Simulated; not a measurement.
**Preparing MgB2C2 (Pnnm) as a host crystal**

Aim: the runs on the perfect crystal MgB2C2 (Pnnm) that a defect calculation needs first.

Main program and level: unnamed code; plane-wave PAW DFT, LDA; relaxation of the host's cell and atoms, in the first sound run; inputs show where later runs differ.

## (1) Set-up

Symmetry: Pnnm, No. 58, orthorhombic system. Conventional cell: a = 4.615 Å, b = 7.179 Å, c = 2.765 Å, α = 90.00°, β = 90.00°, γ = 90.00°. Mg has 6 C at 2.32 to 2.40 Å and 6 B at 2.42 to 2.44 Å nearest. B has 3 C at 1.57 to 1.59 Å and 3 Mg at 2.42 to 2.44 Å nearest. C has 3 B at 1.57 to 1.59 Å and 3 Mg at 2.32 to 2.40 Å nearest. Farther neighbours are not listed.

## (2) Host cell relaxation

Cell and atoms are relaxed together, until forces and stress fall under their thresholds.

cell/input.yaml reads:

```yaml
crystal:
  lattice:
    - [4.6147737, 0.0, 0.0]
    - [0.0, 7.1788714, 0.0]
    - [0.0, 0.0, 2.7652963]
  atoms:
    - { symbol: Mg, position: [0.5, 0.5, 0.5] }
    - { symbol: Mg, position: [0.0, 0.0, 0.0] }
    - { symbol: B, position: [0.88345094, 0.72962569, 0.5] }
    - { symbol: B, position: [0.11654906, 0.27037431, 0.5] }
    - { symbol: B, position: [0.61654906, 0.22962569, 0.0] }
    - { symbol: B, position: [0.38345094, 0.77037431, 0.0] }
    - { symbol: C, position: [0.785476, 0.22034042, 0.5] }
    - { symbol: C, position: [0.214524, 0.77965958, 0.5] }
    - { symbol: C, position: [0.714524, 0.72034042, 0.0] }
    - { symbol: C, position: [0.285476, 0.27965958, 0.0] }
basis:
  ecutwfc: 420
  xc_grid: 2
hamiltonian:
  xc: lda
kpoints:
  mp_grid: { grid: [6, 4, 10] }
scf:
  occupations: { method: fixed }
  max_iter: 100
relax:
  f_tol: 0.005
  max_steps: 60
  cell: {}
output:
  forces: true
  stress: true
checkpoint:
  write: "../cell.run"
  compress: false
  write_wavefunctions: false
  write_every: 100000
```

Run with:

```sh
$ dft run input.yaml --threads 4 --pin off --max-ram 7536MiB --backend cpu --events-out ev --progress --plain --runs-dir out
```

Numbers of over 12 decimals in the logs are rounded to 6 here.

The program printed:

```text
[... repeated set-up lines and file paths are left out, and long positions are rounded to six places ...]
Engine: dft, x86_64-unknown-linux-gnu
Pseudopotentials: kind: paw
Pseudopotential: Mg, paw, valence charge 10, recommended cutoff 420 eV (normal), Mg.paw
Pseudopotential: B, paw, valence charge 3, recommended cutoff 420 eV (normal), B.paw
Pseudopotential: C, paw, valence charge 4, recommended cutoff 420 eV (normal), C.paw
Functional definition: SPW92
  exchange = slater_x
  correlation = pw_c
Crystal: 10 atoms, lattice volume = 91.611 Å³
Basis set: ecut = 420 eV, 1769 PW (Γ), exchange–correlation on 64×96×40 points (8 copies of the dense FFT grid, shifted against one another)
Bands: 34, of which v1, the nominal top of the filled ones, is band 24 counted from 1 (23 counted from 0)
Symmetry: 8 space group operations
Space group: Pnnm (ITA 58), of the structure as read, at distance tolerance 4.5e-5 Å
k-points: 72 of 240
Non-local potential: Mg, projectors of the file, l = 0: 3, l = 1: 2, l = 2: 1
Non-local potential: B, projectors of the file, l = 0: 2, l = 1: 2, l = 2: 1
Non-local potential: C, projectors of the file, l = 0: 2, l = 1: 2, l = 2: 1
PAW form: soft (Blöchl's): semilocal exchange-correlation on the pseudo side does not see the compensation charge
PAW frozen core: Mg, regenerated for the run's functional, and the local potential with it (the file was generated under x = pbe(κ = 0.804, μ = 0.219515), c = pbe(β = 0.066725))
PAW frozen core: B, regenerated for the run's functional, and the local potential with it (the file was generated under x = pbe(κ = 0.804, μ = 0.219515), c = pbe(β = 0.066725))
PAW frozen core: C, regenerated for the run's functional, and the local potential with it (the file was generated under x = pbe(κ = 0.804, μ = 0.219515), c = pbe(β = 0.066725))
PAW one-centre angular grid: Mg, 110 points (default); XC on 64 Gauss nodes
PAW one-centre angular grid: B, 110 points (default); XC on 64 Gauss nodes
PAW one-centre angular grid: C, 110 points (default); XC on 64 Gauss nodes
Initial density: superposition of atomic densities (neutral atoms: chi_scale 0, normalization atom), corrected by the library's trained network
Initial wavefunctions: pseudopotential atomic-orbital guess
Functional: x = slater, c = lda
SCF iter   1: F=—  HF=-5375.852879 eV  |F-HF|=—  |Δ(HF+E_count)|=         —  Δρ=9.06e-3  dr2=3.41e-2  ethr=1.77e-3  ⟨swp⟩=5.1  Hψ=9264  notcnv=0  defer=573
preconditioner: auto → Resta (q_TF=auto, 2.450 Å⁻¹)  ε∞=4.2  [insulator: Δε(μ)=1.344 eV  Ē_g=12.200 eV  n_scr=20 (ndim 8)  ℏωp=21.9 eV  f_vac=0.004  ε∞_Penn≈4.2]
SCF iter   2: F=—  HF=-5375.839930 eV  |F-HF|=—  |Δ(HF+E_count)|=   1.29e-2  Δρ=4.26e-3  dr2=7.98e-3  ethr=7.10e-5  ⟨swp⟩=2.0  Hψ=4736  notcnv=0  defer=576
SCF iter   3: F=—  HF=-5375.837826 eV  |F-HF|=—  |Δ(HF+E_count)|=   2.10e-3  Δρ=1.06e-3  dr2=7.08e-4  ethr=1.66e-5  ⟨swp⟩=2.8  Hψ=3781  notcnv=0  defer=432
automatic band count: iteration 3 solves 32 bands in place of 34: the levels show a gap, and the empty bands left out lie too high to hold charge; the band table lists the bands solved (type scf.n_extra_bands for more)
SCF iter   4: F=—  HF=-5375.837694 eV  |F-HF|=—  |Δ(HF+E_count)|=   1.32e-4  Δρ=1.67e-4  dr2=2.43e-5  ethr=1.48e-6  ⟨swp⟩=2.6  Hψ=3165  notcnv=0  defer=430
SCF iter   5: F=—  HF=-5375.837691 eV  |F-HF|=—  |Δ(HF+E_count)|=   3.58e-6  Δρ=5.21e-5  dr2=1.66e-6  ethr=5.07e-8  ⟨swp⟩=2.0  Hψ=3175  notcnv=0  defer=338
SCF iter   6: F=-5375.837691 eV  HF=-5375.837691 eV  |F-HF|=1.63e-10  |Δ(HF+E_count)|=   1.03e-7  Δρ=5.64e-6  dr2=2.23e-8  ethr=2.08e-10  ⟨swp⟩=3.3  Hψ=9486  notcnv=0
SCF 1 converged in 6 iterations: F = -5375.837691 eV  dr2 = 2.23e-8
  greatest PAW one-centre occupation: 1.000 electrons in one spin orbital (limit 2), on the Mg atom at site 1 (counted from 0), in its partial waves of l = 1
relax step   1: F+E_penalty+E_count = -5375.83769091 eV  Δ(F+E_penalty+E_count) = +0.000e0 eV  max|allowed force component| = 5.990e-2 eV/Å  Δτ_max = 0.0000 Å  P = -4.809 GPa  Ω = 91.611 Å³  (6 SCF iters, dr2 threshold 1.00e-7 eV, accepted)
[... the SCF cycles and remarks between the steps are left out from here to the last step ...]
relax step   2: F+E_penalty+E_count = -5375.87126214 eV  Δ(F+E_penalty+E_count) = -3.357e-2 eV  max|allowed force component| = 5.097e-2 eV/Å  Δτ_max = 0.0034 Å  P = -2.020 GPa  Ω = 90.128 Å³  energy of the carried Pulay correction = +3.965e-3 eV  (5 SCF iters, dr2 threshold 1.00e-6 eV, accepted)
relax step   3: F+E_penalty+E_count = -5375.88099528 eV  Δ(F+E_penalty+E_count) = -9.733e-3 eV  max|allowed force component| = 6.279e-2 eV/Å  Δτ_max = 0.0040 Å  P = +0.139 GPa  Ω = 88.927 Å³  energy of the carried Pulay correction = +7.226e-3 eV  (5 SCF iters, dr2 threshold 1.00e-6 eV, accepted)
relax step   4: F+E_penalty+E_count = -5375.88135230 eV  Δ(F+E_penalty+E_count) = -3.570e-4 eV  max|allowed force component| = 2.627e-2 eV/Å  Δτ_max = 0.0050 Å  P = +0.089 GPa  Ω = 88.935 Å³  energy of the carried Pulay correction = +7.204e-3 eV  (4 SCF iters, dr2 threshold 2.46e-7 eV, accepted)
relax step   5: F+E_penalty+E_count = -5375.88132740 eV  Δ(F+E_penalty+E_count) = +2.491e-5 eV  max|allowed force component| = 3.131e-3 eV/Å  Δτ_max = 0.0015 Å  P = -0.001 GPa  Ω = 88.980 Å³  energy of the carried Pulay correction = +7.080e-3 eV  (5 SCF iters, dr2 threshold 6.27e-8 eV, accepted)
relax step   6: F+E_penalty+E_count = -5375.87511672 eV  Δ(F+E_penalty+E_count) = +6.211e-3 eV  max|allowed force component| = 3.142e-3 eV/Å  Δτ_max = 0.0000 Å  P = -0.097 GPa  Ω = 88.980 Å³  stress off target by 1.23e-1 GPa  SCF on the basis re-selected at this cell (its energy is not comparable with the rows above)  (5 SCF iters)
relax step   7: F+E_penalty+E_count = -5375.87536521 eV  Δ(F+E_penalty+E_count) = -2.485e-4 eV  max|allowed force component| = 1.765e-3 eV/Å  Δτ_max = 0.0018 Å  P = -0.000 GPa  Ω = 88.899 Å³  energy of the carried Pulay correction = +2.168e-4 eV  (5 SCF iters, dr2 threshold 3.79e-8 eV, accepted)
iter 1 solved again at ethr=6.53e-8 eV; its pass at ethr=3.10e-3 eV (dr2=3.14e-5 eV) is discarded
SCF iter   1: F=—  HF=-5375.875139 eV  |F-HF|=—  |Δ(HF+E_count)|=         —  Δρ=5.26e-6  dr2=4.05e-9  ethr=6.53e-8  ⟨swp⟩=3.9  Hψ=15701  notcnv=0  defer=576
eigensolver tolerance schedule: the retry pair's looser diagonalisation over-reported the residual by 7733.99 of it (diagonalisation noise at 0.19 of the residual, at the tolerance the schedule requests for it); [...]
SCF iter   2: F=—  HF=-5375.875139 eV  |F-HF|=—  |Δ(HF+E_count)|=   5.06e-8  Δρ=2.75e-6  dr2=1.71e-9  ethr=8.45e-12  ⟨swp⟩=3.0  Hψ=4698  notcnv=0  defer=569
SCF iter   3: F=—  HF=-5375.875139 eV  |F-HF|=—  |Δ(HF+E_count)|=  9.70e-10  Δρ=3.65e-7  dr2=1.26e-10  ethr=3.56e-12  ⟨swp⟩=2.3  Hψ=3039  notcnv=0  defer=569
SCF iter   4: F=-5375.875139 eV  HF=-5375.875139 eV  |F-HF|=7.28e-12  |Δ(HF+E_count)|=  1.73e-11  Δρ=1.41e-7  dr2=1.89e-11  ethr=1.00e-12  ⟨swp⟩=4.0  Hψ=7331  notcnv=0
SCF 8 converged in 4 iterations: F = -5375.875139 eV  dr2 = 1.89e-11
relax step   8: F+E_penalty+E_count = -5375.87513909 eV  Δ(F+E_penalty+E_count) = +2.261e-4 eV  max|allowed force component| = 1.753e-3 eV/Å  Δτ_max = 0.0000 Å  P = -0.002 GPa  Ω = 88.899 Å³  stress off target by 2.43e-2 GPa  SCF on the basis re-selected at this cell (its energy is not comparable with the rows above)  (4 SCF iters)
basis re-selected at this cell: Δ(F+E_penalty+E_count) = +2.261e-4 eV, ΔP = -0.001 GPa vs the last step (what re-selecting the basis moved, of the pressure what is left beyond the Pulay correction that the steps carried, after the strain that the cell walked [...]
SCF converged after 4 iterations
Free energy (F): -5375.875139 eV
Harris-Foulkes:  -5375.875139 eV  (|F-HF|=7.28e-12)
Internal energy: -5375.875139 eV  (E = F + TS)
E sigma→0 (E₀):  -5375.875139 eV
Fermi energy:    8.286625 eV
--- Per-component energies (eV) ---
  E_band       = -602.041244
  E_kinetic    = 722.191790
  E_local      = -3750.531852  (includes V_loc(G=0)·N_el)
  E_nonlocal   = 353.639377
  E_hartree    = 1320.951451
  E_xc         = -382.014175
  E_vxc        = -471.805078  (∫ρ·V_xc dr)
  E_paw        = -1198.916330  (= ΣΔE_a)
  E_vpaw       = -97.438353  (= ΣTr[D̂ρ^β])
  E_aug_tail   = 0.000030  (compensation charges beyond the density's cutoff)
  E_ewald      = -2441.931055
  E_core_change = 0.735626  (= ΣΔE_core)
  E_smearing   = -0.000000  (= −TS)
  E_closure    = 0.000000  (closes the sum)
  Σ components = -5375.875139   (vs F -5375.875139, Δ=0.00e0)
--- Forces (eV/Å), atoms counted from 1 ---
  atom   1  Mg     0.00000000     0.00000000     0.00000000
  atom   2  Mg    -0.00000000    -0.00000000     0.00000000
  atom   3  B     -0.00175327    -0.00006655    -0.00000000
  atom   4  B      0.00175327     0.00006655     0.00000000
  atom   5  B      0.00175327    -0.00006655     0.00000000
  atom   6  B     -0.00175327     0.00006655    -0.00000000
  atom   7  C     -0.00175340     0.00070964    -0.00000000
  atom   8  C      0.00175340    -0.00070964     0.00000000
  atom   9  C      0.00175340     0.00070964     0.00000000
  atom  10  C     -0.00175340    -0.00070964    -0.00000000
  max |Σ_I F_I| component: 0.00e0 eV/Å
--- Stress (GPa, compression-positive) ---
       -0.022342       0.000000       0.000000
        0.000000      -0.006563       0.000000
        0.000000       0.000000       0.024329
  P = ⅓ Tr σ = -0.0015 GPa (-0.015 kbar)
--- Relaxed structure (6 steps of the walk, 6 accepted, 2 SCFs on fresh bases) ---
  F+E_penalty+E_count = -5375.87513909 eV   max|allowed force component| = 1.753e-3 eV/Å   (the final SCF, on the basis selected at the relaxed cell)
  cell:  # Å, volume = 88.8993 Å³
    - [4.583954, 0.0, 0.0]
    - [0.0, 7.064141, 0.0]
    - [0.0, 0.0, 2.745355]
  atoms:
    - { symbol: Mg, position: [0.5, 0.500000, 0.5] }
    - { symbol: Mg, position: [0, 0.0, 0.0] }
    - { symbol: B, position: [0.885027, 0.729148, 0.5] }
    - { symbol: B, position: [0.114973, 0.270852, 0.5] }
    - { symbol: B, position: [0.614973, 0.229148, 0.0] }
    - { symbol: B, position: [0.385027, 0.770852, 0.0] }
    - { symbol: C, position: [0.783519, 0.220486, 0.5] }
    - { symbol: C, position: [0.216481, 0.779514, 0.5] }
    - { symbol: C, position: [0.716481, 0.720486, 0.0] }
    - { symbol: C, position: [0.283519, 0.279514, 0.0] }
```

Run time: 9.4 s. Hardware: 4 threads of Intel Xeon 6975P-C (Granite Rapids), shared host; peak memory 0.56 GiB; 33 s of CPU time.

The steps of the relaxation:

| step | energy less that of the first step (eV) | largest force component (eV/Å) | pressure (GPa) | volume (Å³) |
| --- | --- | --- | --- | --- |
| 1 | 0.0000 | 0.0599 | -4.81 | 91.61 |
| 2 | -0.0336 | 0.0510 | -2.02 | 90.13 |
| 3 | -0.0433 | 0.0628 | 0.14 | 88.93 |
| 4 | -0.0437 | 0.0263 | 0.09 | 88.93 |
| 5 | -0.0436 | 0.0031 | 0.00 | 88.98 |
| 6 | -0.0374 | 0.0031 | -0.10 | 88.98 |
| 7 | -0.0377 | 0.0018 | 0.00 | 88.90 |
| 8* | -0.0374 | 0.0018 | 0.00 | 88.90 |

Relaxation steps marked * repeat the geometry before them on a plane-wave basis chosen anew for their cell, so energy and pressure can jump there. The log counts 2 steps on a newly chosen plane-wave basis, not all of them marked here; energy and pressure can jump at such steps.

The run keeps the 8 symmetry operations that it works with, so distortions that break them were not tested.

| conventional cell, symmetrised | before | after | change |
| --- | --- | --- | --- |
| a (Å) | 4.615 | 4.584 | -0.7 % |
| b (Å) | 7.179 | 7.064 | -1.6 % |
| c (Å) | 2.765 | 2.745 | -0.7 % |
| volume (Å³/atom) | 9.16 | 8.89 | -3.0 % |

This step gave:

```
pressure : -0.001526 GPa
```

The relaxation ends with a largest force component of 0.0018 eV/Å and a pressure of 0.00 GPa.

## (3) Primitive cell on a dense mesh

A dense mesh gives the host's converged energy, against which the supercell's sampling is tested.

This step: plane-wave PAW DFT, LDA; single point of the host's primitive cell on a dense mesh.

dense/input.yaml reads:

```yaml
crystal:
  lattice:
    - [4.5839536486, 0.0, 0.0]
    - [0.0, 7.0641411768, 0.0]
    - [0.0, 0.0, 2.7453553765]
  atoms:
    - { symbol: Mg, position: [0.5, 0.5, 0.5] }
    - { symbol: Mg, position: [0.0, 0.0, 0.0] }
    - { symbol: B, position: [0.8850266999, 0.7291480478, 0.5] }
    - { symbol: B, position: [0.1149733001, 0.2708519522, 0.5] }
    - { symbol: B, position: [0.6149733001, 0.2291480478, 0.0] }
    - { symbol: B, position: [0.3850266999, 0.7708519522, 0.0] }
    - { symbol: C, position: [0.7835185838, 0.22048594, 0.5] }
    - { symbol: C, position: [0.2164814162, 0.77951406, 0.5] }
    - { symbol: C, position: [0.7164814162, 0.72048594, 0.0] }
    - { symbol: C, position: [0.2835185838, 0.27951406, 0.0] }
basis:
  ecutwfc: 420
  xc_grid: 2
hamiltonian:
  xc: lda
kpoints:
  mp_grid: { grid: [6, 4, 10] }
scf:
  occupations: { method: fermi_dirac, width: 0.01 }
  max_iter: 80
```

The program printed:

```text
[...]
Crystal: 10 atoms, lattice volume = 88.899 Å³
Basis set: ecut = 420 eV, 1733 PW (Γ), exchange–correlation on 64×96×40 points (8 copies of the dense FFT grid, shifted against one another)
Bands: 34, of which v1, the nominal top of the filled ones, is band 24 counted from 1 (23 counted from 0)
Symmetry: 8 space group operations
[...]
k-points: 72 of 240
[...]
SCF iter   1: F=—  HF=-5375.891798 eV  |F-HF|=—  |Δ(HF+E_count)|=         —  Δρ=9.54e-3  dr2=3.72e-2  ethr=1.77e-3  ⟨swp⟩=6.8  Hψ=12022  notcnv=0  defer=4
[...]
SCF iter   6: F=-5375.875139 eV  HF=-5375.875139 eV  |F-HF|=5.65e-10  |Δ(HF+E_count)|=   1.72e-7  Δρ=6.00e-6  dr2=2.60e-8  ethr=2.08e-10  ⟨swp⟩=1.3  Hψ=6601  notcnv=0
SCF 1 converged in 6 iterations: F = -5375.875139 eV  dr2 = 2.60e-8
[...]
SCF converged after 6 iterations
Free energy (F): -5375.875139 eV
[...]
Internal energy: -5375.875139 eV  (E = F + TS)
E sigma→0 (E₀):  -5375.875139 eV
Fermi energy:    8.895383 eV
[...]
```

The job ended after 1.2 s (4 threads; peak memory 0.51 GiB).

The column dr2 measures how far the density is from self-consistency, as an energy; F and HF (Harris–Foulkes) agree once it is small.

## (4) Self-consistent run

This step: plane-wave PAW DFT, LDA; single point of the defect-free supercell, a test of its k-points.

System of this step: MgB2C2 (Pnnm). The cell holds 60 atoms: 12 Mg, 24 B and 24 C. Its edges and angles: a = 8.421 Å, b = 8.421 Å, c = 8.236 Å, α = 90.0°, β = 90.0°, γ = 66.0°.

pristine.sampling/input.yaml reads:

```yaml
crystal:
  lattice:
    - [4.5839536486, 7.0641411768, 0.0]
    - [-4.5839536486, 7.0641411768, 0.0]
    - [0.0, 0.0, 8.2360661294]
  atoms:
    - { symbol: Mg, position: [0.0, 0.5, 0.1666666667] }
    - { symbol: Mg, position: [0.5, 0.0, 0.1666666667] }
    - { symbol: Mg, position: [0.0, 0.0, 0.0] }
    - { symbol: Mg, position: [0.5, 0.5, 0.0] }
    - { symbol: B, position: [0.3070873739, 0.4220606739, 0.1666666667] }
    - { symbol: B, position: [0.8070873739, 0.9220606739, 0.1666666667] }
    - { symbol: B, position: [0.1929126261, 0.0779393261, 0.1666666667] }
    - { symbol: B, position: [0.6929126261, 0.5779393261, 0.1666666667] }
    - { symbol: B, position: [0.4220606739, 0.8070873739, 0.0] }
    - { symbol: B, position: [0.9220606739, 0.3070873739, 0.0] }
    - { symbol: B, position: [0.0779393261, 0.6929126261, 0.0] }
    - { symbol: B, position: [0.5779393261, 0.1929126261, 0.0] }
    - { symbol: C, position: [0.0020022619, 0.2184836781, 0.1666666667] }
    - { symbol: C, position: [0.5020022619, 0.7184836781, 0.1666666667] }
    - { symbol: C, position: [0.4979977381, 0.2815163219, 0.1666666667] }
    - { symbol: C, position: [0.9979977381, 0.7815163219, 0.1666666667] }
    - { symbol: C, position: [0.2184836781, 0.5020022619, 0.0] }
    - { symbol: C, position: [0.7184836781, 0.0020022619, 0.0] }
    - { symbol: C, position: [0.2815163219, 0.9979977381, 0.0] }
    - { symbol: C, position: [0.7815163219, 0.4979977381, 0.0] }
    - { symbol: Mg, position: [0.0, 0.5, 0.5] }
    - { symbol: Mg, position: [0.5, 0.0, 0.5] }
    - { symbol: Mg, position: [0.0, 0.0, 0.3333333333] }
    - { symbol: Mg, position: [0.5, 0.5, 0.3333333333] }
    - { symbol: B, position: [0.3070873739, 0.4220606739, 0.5] }
    - { symbol: B, position: [0.8070873739, 0.9220606739, 0.5] }
    - { symbol: B, position: [0.1929126261, 0.0779393261, 0.5] }
    - { symbol: B, position: [0.6929126261, 0.5779393261, 0.5] }
    - { symbol: B, position: [0.4220606739, 0.8070873739, 0.3333333333] }
    - { symbol: B, position: [0.9220606739, 0.3070873739, 0.3333333333] }
    - { symbol: B, position: [0.0779393261, 0.6929126261, 0.3333333333] }
    - { symbol: B, position: [0.5779393261, 0.1929126261, 0.3333333333] }
    - { symbol: C, position: [0.0020022619, 0.2184836781, 0.5] }
    - { symbol: C, position: [0.5020022619, 0.7184836781, 0.5] }
    - { symbol: C, position: [0.4979977381, 0.2815163219, 0.5] }
    - { symbol: C, position: [0.9979977381, 0.7815163219, 0.5] }
    - { symbol: C, position: [0.2184836781, 0.5020022619, 0.3333333333] }
    - { symbol: C, position: [0.7184836781, 0.0020022619, 0.3333333333] }
    - { symbol: C, position: [0.2815163219, 0.9979977381, 0.3333333333] }
    - { symbol: C, position: [0.7815163219, 0.4979977381, 0.3333333333] }
    - { symbol: Mg, position: [0.0, 0.5, 0.8333333333] }
    - { symbol: Mg, position: [0.5, 0.0, 0.8333333333] }
    - { symbol: Mg, position: [0.0, 0.0, 0.6666666667] }
    - { symbol: Mg, position: [0.5, 0.5, 0.6666666667] }
    - { symbol: B, position: [0.3070873739, 0.4220606739, 0.8333333333] }
    - { symbol: B, position: [0.8070873739, 0.9220606739, 0.8333333333] }
    - { symbol: B, position: [0.1929126261, 0.0779393261, 0.8333333333] }
    - { symbol: B, position: [0.6929126261, 0.5779393261, 0.8333333333] }
    - { symbol: B, position: [0.4220606739, 0.8070873739, 0.6666666667] }
    - { symbol: B, position: [0.9220606739, 0.3070873739, 0.6666666667] }
    - { symbol: B, position: [0.0779393261, 0.6929126261, 0.6666666667] }
    - { symbol: B, position: [0.5779393261, 0.1929126261, 0.6666666667] }
    - { symbol: C, position: [0.0020022619, 0.2184836781, 0.8333333333] }
    - { symbol: C, position: [0.5020022619, 0.7184836781, 0.8333333333] }
    - { symbol: C, position: [0.4979977381, 0.2815163219, 0.8333333333] }
    - { symbol: C, position: [0.9979977381, 0.7815163219, 0.8333333333] }
    - { symbol: C, position: [0.2184836781, 0.5020022619, 0.6666666667] }
    - { symbol: C, position: [0.7184836781, 0.0020022619, 0.6666666667] }
    - { symbol: C, position: [0.2815163219, 0.9979977381, 0.6666666667] }
    - { symbol: C, position: [0.7815163219, 0.4979977381, 0.6666666667] }
basis:
  ecutwfc: 420
  xc_grid: 2
hamiltonian:
  xc: lda
kpoints:
  mp_grid: { grid: [1, 1, 1] }
scf:
  occupations: { method: fermi_dirac, width: 0.01 }
  max_iter: 80
```

The program printed:

```text
[...]
Crystal: 60 atoms, lattice volume = 533.396 Å³
Basis set: ecut = 420 eV, 10443 PW (Γ), exchange–correlation on 120×120×120 points (8 copies of the dense FFT grid, shifted against one another)
Bands: 204, of which v1, the nominal top of the filled ones, is band 144 counted from 1 (143 counted from 0)
Symmetry: 48 space group operations
[...]
k-points: 1
[...]
SCF iter   1: F=—  HF=-32256.125764 eV  |F-HF|=—  |Δ(HF+E_count)|=         —  Δρ=1.09e-2  dr2=3.09e-1  ethr=1.77e-3  ⟨swp⟩=6.0  Hψ=866  notcnv=0  defer=12
[...]
SCF iter   6: F=-32256.009232 eV  HF=-32256.009232 eV  |F-HF|=3.27e-8  |Δ(HF+E_count)|=   1.84e-6  Δρ=8.33e-6  dr2=2.90e-7  ethr=1.85e-10  ⟨swp⟩=2.0  Hψ=464  notcnv=0
SCF 1 converged in 6 iterations: F = -32256.009232 eV  dr2 = 2.90e-7
[...]
SCF converged after 6 iterations
Free energy (F): -32256.009232 eV
[...]
Internal energy: -32256.009232 eV  (E = F + TS)
E sigma→0 (E₀):  -32256.009232 eV
Fermi energy:    8.950986 eV
[...]
```

Elapsed: 1 s, on 4 threads; peak memory 0.65 GiB.

This step gave:

```yaml
energy_over_dense_mesh: -0.01264 eV/atom
```

[end of part 1 of 2]

[Logs are printed without paths, hosts, clocks, repeated set-up lines and the standing remarks that a program may print on its own settings, such as how far it seeks lower states.]

[Hosts, paths, dates, database ids (printed as entryN), source tags and the programs' standing remarks are cut or masked in the printed files.]

[Runs of the host that timed out are not shown.]

[For some hosts the program warned that the k-mesh of the response run may be too coarse for force constants and the static dielectric constant; such warnings are not always shown.]
